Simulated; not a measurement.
**ZrO2 (Cubic zirconia, Fm-3m): modes against uniaxial strain along [110]**

Aim: how do the optical modes of ZrO2 (Cubic zirconia, Fm-3m) shift and split under this strain?

Calculated with an electronic-structure code; DFT LDA, scalar-relativistic, plane waves, PAW; PAW set soft_1.

The database entry behind the starting cell differs from later determinations by our own check (about 0.5 % short), so it need not match the best structure at ambient conditions.

### 1. Starting point

It takes space group Fm-3m (No. 225, cubic). The conventional cell has a = 5.070 Å, b = 5.070 Å, c = 5.070 Å, α = 90.00°, β = 90.00°, γ = 90.00°. Nearest to O lie 4 Zr at 2.20 Å. Nearest to Zr lie 8 O at 2.20 Å. Farther neighbours and most contacts between anions are not listed.

### 2. Relaxation

The cell and atoms are relaxed, since residual forces and stress would shift the frequencies.

The input, input.yaml:

```yaml
crystal:
  lattice:
    - [0.0, 2.535, 2.535]
    - [2.535, 0.0, 2.535]
    - [2.535, 2.535, 0.0]
  atoms:
    - { symbol: O, position: [0.25, 0.25, 0.25] }
    - { symbol: O, position: [0.75, 0.75, 0.75] }
    - { symbol: Zr, position: [0.0, 0.0, 0.0] }
kpoints:
  mp_grid: { grid: [8, 8, 8] }
hamiltonian:
  xc: lda
  pseudopotentials: { kind: paw, paw: { folder: soft_1 }, xc_functional: pbe }
scf:
  occupations: { method: gaussian, width: 0.02 }
output:
  forces: true
  stress: true
  eigenvalues: true
  write_density: true
  write_potential: true
  elf: true
  volumetric_format: npy
relax:
  adjacent_minimum: "off"
  f_tol: 0.005
  max_steps: 80
  cell: { stress_tol: 0.05 }
```

Run with:

```bash
$ dft run input.yaml --threads 4 --pin off --max-ram 10240MiB --backend cpu --events-out ev --progress --plain --runs-dir out
```

Numbers of over 12 decimals in the logs are rounded to 6 here.

The program printed:

```text
Engine: dft, x86_64-unknown-linux-gnu
Pseudopotentials: kind: paw
Pseudopotential: O, paw, valence charge 6, recommended cutoff 420 eV (normal), soft_1/O.paw
Pseudopotential: Zr, paw, valence charge 12, recommended cutoff 420 eV (normal), soft_1/Zr.paw
Functional definition: SPW92
  exchange = slater_x
  correlation = pw_c
Crystal: 3 atoms, lattice volume = 32.581 Å³
Basis set: ecut = 420 eV, 609 PW (Γ)
Bands: 16, of which v1, the nominal top of the filled ones, is band 12 counted from 1 (11 counted from 0)
Symmetry: 48 space group operations
Space group: Fm-3m (ITA 225), of the structure as read, at distance tolerance 3.2e-5 Å
k-points: 29 of 512
Non-local potential: O, projectors of the file, l = 0: 2, l = 1: 2, l = 2: 1
Non-local potential: Zr, projectors of the file, l = 0: 3, l = 1: 2, l = 2: 2, l = 3: 1
PAW form: soft (Blöchl's): semilocal exchange-correlation on the pseudo side does not see the compensation charge
PAW frozen core: O, regenerated for the run's functional, and the local potential with it (the file was generated under x = pbe(κ = 0.804, μ = 0.219515), c = pbe(β = 0.066725))
PAW frozen core: Zr, regenerated for the run's functional, and the local potential with it (the file was generated under x = pbe(κ = 0.804, μ = 0.219515), c = pbe(β = 0.066725))
PAW one-centre angular grid: O, 110 points (default); XC on 64 Gauss nodes
PAW one-centre angular grid: Zr, 590 points (default); XC on 64 Gauss nodes
Initial density: superposition of atomic densities (chi_scale 0.1, normalization cell, long waves kept (reshape's long-wave potential 0.00 eV rms))
Initial wavefunctions: pseudopotential atomic-orbital guess
Functional: x = slater, c = lda
SCF iter   1: F=—  HF=-5193.707898 eV  |F-HF|=—  |Δ(HF+E_count)|=         —  Δρ=5.36e-2  dr2=8.55e-1  ethr=3.10e-3  ⟨swp⟩=6.0  Hψ=2263  notcnv=0
preconditioner: auto → none  [insulator: Δε(μ)=3.636 eV  Ē_g=17.399 eV  σ=0.020 eV  W_gap=1.00  n_scr=14 (ndim 8)  ℏωp=30.5 eV  f_vac=0.000  D(μ)=0.00/eV (n_scr^D=0)  ε∞_Penn≈4.1]
SCF iter   2: F=—  HF=-5193.558566 eV  |F-HF|=—  |Δ(HF+E_count)|=   1.49e-1  Δρ=2.35e-2  dr2=1.11e-1  ethr=3.10e-3  ⟨swp⟩=2.2  Hψ=846  notcnv=0
SCF iter   3: F=—  HF=-5193.561492 eV  |F-HF|=—  |Δ(HF+E_count)|=   2.93e-3  Δρ=4.75e-3  dr2=7.11e-3  ethr=4.64e-4  ⟨swp⟩=2.0  Hψ=580  notcnv=0
SCF iter   4: F=—  HF=-5193.561435 eV  |F-HF|=—  |Δ(HF+E_count)|=   5.72e-5  Δρ=5.26e-4  dr2=3.10e-5  ethr=2.96e-5  ⟨swp⟩=2.0  Hψ=738  notcnv=0
SCF iter   5: F=—  HF=-5193.561464 eV  |F-HF|=—  |Δ(HF+E_count)|=   2.93e-5  Δρ=1.22e-4  dr2=1.28e-6  ethr=1.29e-7  ⟨swp⟩=2.4  Hψ=737  notcnv=0
SCF iter   6: F=-5193.561464 eV  HF=-5193.561464 eV  |F-HF|=1.84e-8  |Δ(HF+E_count)|=   3.75e-7  Δρ=1.01e-5  dr2=2.43e-8  ethr=4.17e-10  ⟨swp⟩=9.6  Hψ=3550  notcnv=0
SCF 1 converged in 6 iterations: F = -5193.561464 eV  dr2 = 2.43e-8
  greatest PAW one-centre occupation: 0.994 electrons in one spin orbital (limit 2), on the Zr atom at site 2 (counted from 0), in its partial waves of l = 0
relax step   1: F+E_penalty+E_count = -5193.56146431 eV  Δ(F+E_penalty+E_count) = +0.000e0 eV  max|allowed force component| = 3.662e-18 eV/Å  Δτ_max = 0.0000 Å  P = -6.628 GPa  Ω = 32.581 Å³  (6 SCF iters, dr2 threshold 1.00e-7 eV, accepted)
Crystal: 3 atoms, lattice volume = 31.612 Å³
Initial density: handed on by an earlier stage of this run
Initial wavefunctions: those handed on with the density
iter 1 solved again at ethr=2.95e-5 eV; its pass at ethr=3.10e-3 eV (dr2=7.08e-3 eV) is discarded
SCF iter   1: F=—  HF=-5193.584153 eV  |F-HF|=—  |Δ(HF+E_count)|=         —  Δρ=5.54e-3  dr2=7.55e-3  ethr=2.95e-5  ⟨swp⟩=1.0  Hψ=2962  notcnv=0
preconditioner: auto → none  [insulator: Δε(μ)=3.409 eV  Ē_g=17.456 eV  σ=0.020 eV  W_gap=1.00  n_scr=14 (ndim 8)  ℏωp=31.0 eV  f_vac=0.015  D(μ)=0.00/eV (n_scr^D=0)  ε∞_Penn≈4.1]
SCF iter   2: F=—  HF=-5193.582635 eV  |F-HF|=—  |Δ(HF+E_count)|=   1.52e-3  Δρ=3.17e-3  dr2=2.77e-3  ethr=2.95e-5  ⟨swp⟩=2.0  Hψ=811  notcnv=0
SCF iter   3: F=—  HF=-5193.581954 eV  |F-HF|=—  |Δ(HF+E_count)|=   6.81e-4  Δρ=7.45e-4  dr2=1.65e-4  ethr=1.15e-5  ⟨swp⟩=2.0  Hψ=765  notcnv=0
SCF iter   4: F=—  HF=-5193.581925 eV  |F-HF|=—  |Δ(HF+E_count)|=   2.93e-5  Δρ=1.91e-4  dr2=8.61e-6  ethr=6.88e-7  ⟨swp⟩=2.2  Hψ=712  notcnv=0
SCF iter   5: F=-5193.581925 eV  HF=-5193.581925 eV  |F-HF|=1.79e-8  |Δ(HF+E_count)|=   4.13e-7  Δρ=1.91e-5  dr2=5.66e-8  ethr=1.25e-9  ⟨swp⟩=6.8  Hψ=3108  notcnv=0
the search or the solves at the SCF's close seem to have found levels that the self-consistency loop had missed (the run counts 1). By its estimate they hold under 1e-12 electrons; where the run keeps them, the occupations were computed again with them
SCF 2 converged in 5 iterations: F = -5193.581925 eV  dr2 = 5.66e-8
relax step   2: F+E_penalty+E_count = -5193.58192533 eV  Δ(F+E_penalty+E_count) = -2.046e-2 eV  max|allowed force component| = 8.095e-18 eV/Å  Δτ_max = 0.0000 Å  P = +1.365 GPa  Ω = 31.612 Å³  energy of the carried Pulay correction = +3.936e-3 eV  (5 SCF iters, dr2 threshold 3.00e-7 eV, accepted)
Crystal: 3 atoms, lattice volume = 31.773 Å³
iter 1 solved again at ethr=1.16e-6 eV; its pass at ethr=3.10e-3 eV (dr2=2.77e-4 eV) is discarded
SCF iter   1: F=—  HF=-5193.581987 eV  |F-HF|=—  |Δ(HF+E_count)|=         —  Δρ=9.61e-4  dr2=2.26e-4  ethr=1.16e-6  ⟨swp⟩=2.0  Hψ=2617  notcnv=0
preconditioner: auto → none  [insulator: Δε(μ)=3.340 eV  Ē_g=17.397 eV  σ=0.020 eV  W_gap=1.00  n_scr=14 (ndim 8)  ℏωp=30.9 eV  f_vac=0.018  D(μ)=0.00/eV (n_scr^D=0)  ε∞_Penn≈4.2]
SCF iter   2: F=—  HF=-5193.581942 eV  |F-HF|=—  |Δ(HF+E_count)|=   4.57e-5  Δρ=5.50e-4  dr2=8.43e-5  ethr=9.43e-7  ⟨swp⟩=2.0  Hψ=695  notcnv=0
SCF iter   3: F=—  HF=-5193.581921 eV  |F-HF|=—  |Δ(HF+E_count)|=   2.09e-5  Δρ=1.25e-4  dr2=4.76e-6  ethr=3.51e-7  ⟨swp⟩=2.0  Hψ=648  notcnv=0
SCF iter   4: F=-5193.581920 eV  HF=-5193.581920 eV  |F-HF|=2.76e-8  |Δ(HF+E_count)|=   1.02e-6  Δρ=3.03e-5  dr2=2.17e-7  ethr=1.25e-9  ⟨swp⟩=6.8  Hψ=3122  notcnv=0
the search or the solves at the SCF's close seem to have found levels that the self-consistency loop had missed (the run counts 1). By its estimate they hold under 1e-12 electrons; where the run keeps them, the occupations were computed again with them
SCF 3 converged in 4 iterations: F = -5193.581920 eV  dr2 = 2.17e-7
relax step   3: F+E_penalty+E_count = -5193.58191957 eV  Δ(F+E_penalty+E_count) = +5.761e-6 eV  max|allowed force component| = 5.975e-18 eV/Å  Δτ_max = 0.0000 Å  P = -0.051 GPa  Ω = 31.773 Å³  energy of the carried Pulay correction = +3.272e-3 eV  (4 SCF iters, dr2 threshold 3.00e-7 eV, accepted)
[...]
relax step   4: F+E_penalty+E_count = -5193.58194446 eV  Δ(F+E_penalty+E_count) = -2.489e-5 eV  max|allowed force component| = 6.939e-18 eV/Å  Δτ_max = 0.0000 Å  P = -0.001 GPa  Ω = 31.768 Å³  energy of the carried Pulay correction = +3.296e-3 eV  (4 SCF iters, dr2 threshold 6.46e-9 eV, accepted)
[...]
relax step   5: F+E_penalty+E_count = -5193.57927600 eV  Δ(F+E_penalty+E_count) = +2.668e-3 eV  max|allowed force component| = 5.975e-18 eV/Å  Δτ_max = 0.0000 Å  P = -0.161 GPa  Ω = 31.768 Å³  stress off target by 1.61e-1 GPa  SCF on the basis re-selected at this cell (its energy is not comparable with the rows above)  (6 SCF iters)
[...]
relax step   6: F+E_penalty+E_count = -5193.57935974 eV  Δ(F+E_penalty+E_count) = -8.374e-5 eV  max|allowed force component| = 4.626e-18 eV/Å  Δτ_max = 0.0000 Å  P = -0.002 GPa  Ω = 31.749 Å³  energy of the carried Pulay correction = +7.434e-5 eV  (4 SCF iters, dr2 threshold 6.49e-8 eV, accepted)
iter 1 solved again at ethr=3.15e-8 eV; its pass at ethr=3.10e-3 eV (dr2=7.57e-6 eV) is discarded
SCF iter   1: F=—  HF=-5193.579283 eV  |F-HF|=—  |Δ(HF+E_count)|=         —  Δρ=6.33e-6  dr2=3.84e-9  ethr=3.15e-8  ⟨swp⟩=3.3  Hψ=3891  notcnv=0
preconditioner: auto → none  [insulator: Δε(μ)=3.351 eV  Ē_g=17.406 eV  σ=0.020 eV  W_gap=1.00  n_scr=14 (ndim 8)  ℏωp=30.9 eV  f_vac=0.016  D(μ)=0.00/eV (n_scr^D=0)  ε∞_Penn≈4.2]
SCF iter   2: F=—  HF=-5193.579282 eV  |F-HF|=—  |Δ(HF+E_count)|=   6.57e-7  Δρ=2.82e-6  dr2=1.04e-9  ethr=1.60e-11  ⟨swp⟩=2.1  Hψ=813  notcnv=0
SCF iter   3: F=—  HF=-5193.579282 eV  |F-HF|=—  |Δ(HF+E_count)|=  1.20e-10  Δρ=1.92e-6  dr2=8.79e-10  ethr=4.33e-12  ⟨swp⟩=2.0  Hψ=692  notcnv=0
SCF iter   4: F=-5193.579282 eV  HF=-5193.579282 eV  |F-HF|=2.73e-12  |Δ(HF+E_count)|=  2.26e-10  Δρ=1.55e-7  dr2=5.11e-12  ethr=1.00e-12  ⟨swp⟩=4.7  Hψ=2301  notcnv=0
SCF 7 converged in 4 iterations: F = -5193.579282 eV  dr2 = 5.11e-12
relax step   7: F+E_penalty+E_count = -5193.57928237 eV  Δ(F+E_penalty+E_count) = +7.738e-5 eV  max|allowed force component| = 4.530e-18 eV/Å  Δτ_max = 0.0000 Å  P = -0.004 GPa  Ω = 31.749 Å³  stress off target by 3.86e-3 GPa  SCF on the basis re-selected at this cell (its energy is not comparable with the rows above)  (4 SCF iters)
basis re-selected at this cell: Δ(F+E_penalty+E_count) = +7.738e-5 eV, ΔP = -0.002 GPa vs the last step (what re-selecting the basis moved, of the pressure what is left beyond the Pulay correction that the steps carried, after the strain that the cell walked since its last selection, with what the two solves' SCF thresholds leave and, on support functions, any second-order correction that the steps lacked; it is no m [...]
SCF converged after 4 iterations
Free energy (F): -5193.579282 eV
Harris-Foulkes:  -5193.579282 eV  (|F-HF|=2.73e-12)
Internal energy: -5193.579282 eV  (E = F + TS)
E sigma→0 (E₀):  -5193.579282 eV
Fermi energy:    14.034376 eV
--- Per-component energies (eV) ---
  E_band       = -54.017333
  E_kinetic    = 656.380943
  E_local      = -1086.288631  (includes V_loc(G=0)·N_el)
  E_nonlocal   = 184.507490
  E_hartree    = 372.098854
  E_xc         = -297.195299
  E_vxc        = -367.193009  (∫ρ·V_xc dr)
  E_paw        = -3161.914062  (= ΣΔE_a)
  E_vpaw       = -185.623453  (= ΣTr[D̂ρ^β])
  E_aug_tail   = 0.001576  (compensation charges beyond the density's cutoff)
  E_ewald      = -1861.734396
  E_core_change = 0.564243  (= ΣΔE_core)
  E_smearing   = -0.000000  (= −TS)
  E_closure    = -0.000000  (closes the sum)
  Σ components = -5193.579282   (vs F -5193.579282, Δ=0.00e0)
--- Forces (eV/Å), atoms counted from 1 ---
  atom   1  O     -0.00000000     0.00000000    -0.00000000
  atom   2  O      0.00000000    -0.00000000     0.00000000
  atom   3  Zr     0.00000000     0.00000000    -0.00000000
  max |Σ_I F_I| component: 1.16e-18 eV/Å
--- Stress (GPa, compression-positive) ---
       -0.003859       0.000000      -0.000000
       -0.000000      -0.003859      -0.000000
       -0.000000       0.000000      -0.003859
  P = ⅓ Tr σ = -0.0039 GPa (-0.039 kbar)
--- Band table (eV; the first three rows and the last of 29) ---
  k-point 0: bands = [... 8 lower, 6.8559, 11.8030, 11.8030, 11.8030, 15.7098, 15.7098, 19.0098, 22.2153]
  k-point 1: bands = [... 8 lower, 7.3149, 11.4274, 11.5001, 11.5001, 16.0287, 16.0287, 19.4762, 21.6399]
  k-point 2: bands = [... 8 lower, 8.3771, 10.6801, 10.9870, 10.9870, 16.4817, 16.4817, 19.3484, 21.4990]
  k-point 28: bands = [... 8 lower, 9.8958, 9.8958, 10.9221, 12.1445, 16.8666, 17.0417, 19.0002, 19.0002]
--- Relaxed structure (5 steps of the walk, 5 accepted, 2 SCFs on fresh bases) ---
  F+E_penalty+E_count = -5193.57928237 eV   max|allowed force component| = 4.530e-18 eV/Å   (the final SCF, on the basis selected at the relaxed cell)
  cell:  # Å, volume = 31.7490 Å³
    - [0, 2.513237, 2.513237]
    - [2.513237, 0, 2.513237]
    - [2.513237, 2.513237, 0]
  atoms:
    - { symbol: O, position: [0.25, 0.25, 0.25] }
    - { symbol: O, position: [0.750000, 0.750000, 0.750000] }
    - { symbol: Zr, position: [0, 0, 0] }
```

Wall time 19 s (4 threads of Intel Xeon at 2.50GHz (Skylake/Cascade Lake), shared host); peak memory 0.34 GiB; 17 s of CPU time.

Step by step:

| step | energy less that of the first step (eV) | largest force component (eV/Å) | pressure (GPa) | volume (Å³) |
| --- | --- | --- | --- | --- |
| 1 | 0.0000 | 0.0000 | -6.63 | 32.58 |
| 2 | -0.0205 | 0.0000 | 1.36 | 31.61 |
| 3 | -0.0205 | 0.0000 | -0.05 | 31.77 |
| 4 | -0.0205 | 0.0000 | 0.00 | 31.77 |
| 5* | -0.0178 | 0.0000 | -0.16 | 31.77 |
| 6 | -0.0179 | 0.0000 | 0.00 | 31.75 |
| 7* | -0.0178 | 0.0000 | 0.00 | 31.75 |

Relaxation steps marked * repeat the geometry before them on a plane-wave basis chosen anew for their cell, so energy and pressure can jump there.

Forces are held to the 48 operations that the run works with; a distortion that breaks them can't arise in this run.

| conventional cell, symmetrised | before | after | change |
| --- | --- | --- | --- |
| a (Å) | 5.070 | 5.026 | -0.9 % |
| b (Å) | 5.070 | 5.026 | -0.9 % |
| c (Å) | 5.070 | 5.026 | -0.9 % |
| volume (Å³/atom) | 10.86 | 10.58 | -2.6 % |

The relaxed structure:

```cif
data_structure
_symmetry_space_group_name_H-M 'P 1'
_symmetry_Int_Tables_number 1
_cell_length_a 3.5543
_cell_length_b 3.5543
_cell_length_c 3.5543
_cell_angle_alpha 60.000
_cell_angle_beta 60.000
_cell_angle_gamma 60.000
_cell_volume 31.75
loop_
_atom_site_label
_atom_site_type_symbol
_atom_site_fract_x
_atom_site_fract_y
_atom_site_fract_z
_atom_site_occupancy
O1 O 0.25000 0.25000 0.25000 1
O2 O 0.75000 0.75000 0.75000 1
Zr3 Zr 0.00000 0.00000 0.00000 1
```

Numbers from this step:

| Item | Value |
| --- | --- |
| pressure | -0.003859 GPa |
| gap on the k-mesh | 3.351 eV |
| volume per atom | 10.58 Å³ |

Electrostatic potential energy in the ac plane of a cell with a along [110], b along [-110] and c along [001] of the cube at fractional y = 0.000, with atoms of O and Zr within 0.2 Å of it. With pseudopotentials it is smooth inside the atoms' cores, unlike the true potential.

Values in eV, 8 rows by 16 columns, each cell a mean:
```
-43 -27   3  10   9   8 -15 -39 -43 -27   3  10   9   8 -15 -39
 -3   5   5 -22 -27  -5   9  -1  -3   5   5 -22 -27  -5   9  -1
 15  16  11 -13 -19   3  16  15  15  16  11 -13 -19   3  16  15
 17  17  16  15  15  16  17  17  17  17  16  15  15  16  17  17
 17  17  16  12   9  15  17  17  17  17  16  12   9  15  17  17
 13  14   8 -21 -27  -3  15  13  13  14   8 -21 -27  -3  15  13
-15  -2   6 -14 -19   0   4 -11 -15  -2   6 -14 -19   0   4 -11
-46 -33   0  13  14   8 -20 -44 -46 -33   0  13  14   8 -20 -44
```
Columns run along a (7.1 Å; values clipped at the 3rd and 97th percentile), rows up along c (5.0 Å), edges of the conventional cell, whose origin can differ from the input's. Atoms in or near the plane, at fractional coordinates: O at (0.25, 0.25), O at (0.75, 0.25), O at (0.25, 0.75), O at (0.75, 0.75), Zr at (0.00, 0.00), Zr at (0.50, 0.00).

ELF in the ac plane of a cell with a along [110], b along [-110] and c along [001] of the cube at fractional y = 0.000, with atoms of O and Zr within 0.2 Å of it. It is the smooth field of the valence electrons, not physical close to the nuclei.

Values, 8 rows by 16 columns, each cell a mean:
```
0.64 0.64 0.30 0.48 0.53 0.35 0.51 0.67 0.64 0.64 0.30 0.48 0.53 0.35 0.51 0.67
0.29 0.23 0.63 0.70 0.61 0.73 0.35 0.26 0.29 0.23 0.63 0.70 0.61 0.73 0.35 0.26
0.04 0.22 0.65 0.72 0.70 0.74 0.38 0.06 0.04 0.22 0.65 0.72 0.70 0.74 0.38 0.06
0.02 0.08 0.22 0.34 0.36 0.27 0.11 0.03 0.02 0.08 0.22 0.34 0.36 0.27 0.11 0.03
0.02 0.10 0.34 0.52 0.54 0.43 0.20 0.04 0.02 0.10 0.34 0.52 0.54 0.43 0.20 0.04
0.04 0.23 0.69 0.70 0.61 0.76 0.41 0.07 0.04 0.23 0.69 0.70 0.61 0.76 0.41 0.07
0.48 0.33 0.54 0.72 0.70 0.68 0.32 0.42 0.48 0.33 0.54 0.72 0.70 0.68 0.32 0.42
0.49 0.68 0.30 0.31 0.35 0.22 0.57 0.63 0.49 0.68 0.30 0.31 0.35 0.22 0.57 0.63
```
Columns run along a (7.1 Å), rows up along c (5.0 Å), edges of the conventional cell, whose origin can differ from the input's. Atoms in or near the plane, at fractional coordinates: O at (0.25, 0.25), O at (0.75, 0.25), O at (0.25, 0.75), O at (0.75, 0.75), Zr at (0.00, 0.00), Zr at (0.50, 0.00).

Valence density in the ac plane of a cell with a along [110], b along [-110] and c along [001] of the cube at fractional y = 0.000, with atoms of O and Zr within 0.2 Å of it. It is the smooth field of the valence electrons, not physical close to the nuclei.

Ten even steps from '0' (0.0 e/Å³) to '9' (7.3 e/Å³), each cell a mean:
```
54100000355410000035
32001210133200121013
00026731000002673100
00027941000002794100
00013420000001342000
00000100000000010000
00000000000000000000
00000000000000000000
00001210000000121000
00016730000001673000
00027941000002794100
11013420011101342001
43101100244310110024
55100000355510000035
```
Columns run along a (7.1 Å), rows up along c (5.0 Å), edges of the conventional cell, whose origin can differ from the input's. Atoms in or near the plane, at fractional coordinates: O at (0.25, 0.25), O at (0.75, 0.25), O at (0.25, 0.75), O at (0.75, 0.75), Zr at (0.00, 0.00), Zr at (0.50, 0.00).

In this step the volume went from 10.86 to 10.58 Å³/atom.

### 3. Tight relaxation

Phonons need small forces and stress, so the relaxation is finished with tight tolerances on 8×8×8 k points.

input.yaml, the sections that differ from step 2:

```yaml
crystal:
  lattice:
    - [0.0, 2.5132368713, 2.5132368713]
    - [2.5132368713, 0.0, 2.5132368713]
    - [2.5132368713, 2.5132368713, 0.0]
  atoms:
    - { symbol: O, position: [0.25, 0.25, 0.25] }
    - { symbol: O, position: [0.75, 0.75, 0.75] }
    - { symbol: Zr, position: [0.0, 0.0, 0.0] }
scf:
  occupations: { method: fixed }
output:
  forces: true
  stress: true
  eigenvalues: true
relax:
  adjacent_minimum: "off"
  f_tol: 0.001
  max_steps: 60
  cell: { stress_tol: 0.01 }
# kpoints, hamiltonian: as in step 2
```

The program printed:

```text
[...]
Crystal: 3 atoms, lattice volume = 31.749 Å³
Basis set: ecut = 420 eV, 609 PW (Γ)
Bands: 16, of which v1, the nominal top of the filled ones, is band 12 counted from 1 (11 counted from 0)
Symmetry: 48 space group operations
[...]
k-points: 29 of 512
[...]
--- Relaxed structure (1 steps of the walk, 1 accepted, 1 SCFs on fresh bases) ---
[...]
cell:  # Å, volume = 31.7490 Å³
    - [0.0, 2.5132368713, 2.5132368713]
    - [2.5132368713, 0.0, 2.5132368713]
    - [2.5132368713, 2.5132368713, 0.0]
  atoms:
    - { symbol: O, position: [0.250000, 0.250000, 0.250000] }
    - { symbol: O, position: [0.75, 0.75, 0.75] }
    - { symbol: Zr, position: [0.0, 0.0, 0.0] }
[key lines of the parts left out:]
SCF converged after 5 iterations
Free energy (F): -5193.579282 eV
Fermi energy:    12.358905 eV
P = ⅓ Tr σ = -0.0039 GPa (-0.039 kbar)
```

Run time: 5.7 s. Hardware: 4 threads; peak memory 0.31 GiB; 5.4 s of CPU time.

Little changed from the start: no atom moved by 0.005 Å and no cell edge by 0.1 %.

This step gave:

| Quantity | Value |
| --- | --- |
| pressure | -0.003865 GPa |

The forces vanish by symmetry and the pressure is -0.004 GPa, within the tolerances set. The cell now holds 10.58 Å³/atom.

[end of part 1 of 3]

[Logs are printed without paths, hosts, clocks, repeated set-up lines and the standing remarks that a program may print on its own settings, such as how far it seeks lower states.]

[Hosts, paths, dates, database ids (printed as entryN), source tags and the programs' standing remarks are cut or masked in the printed files.]
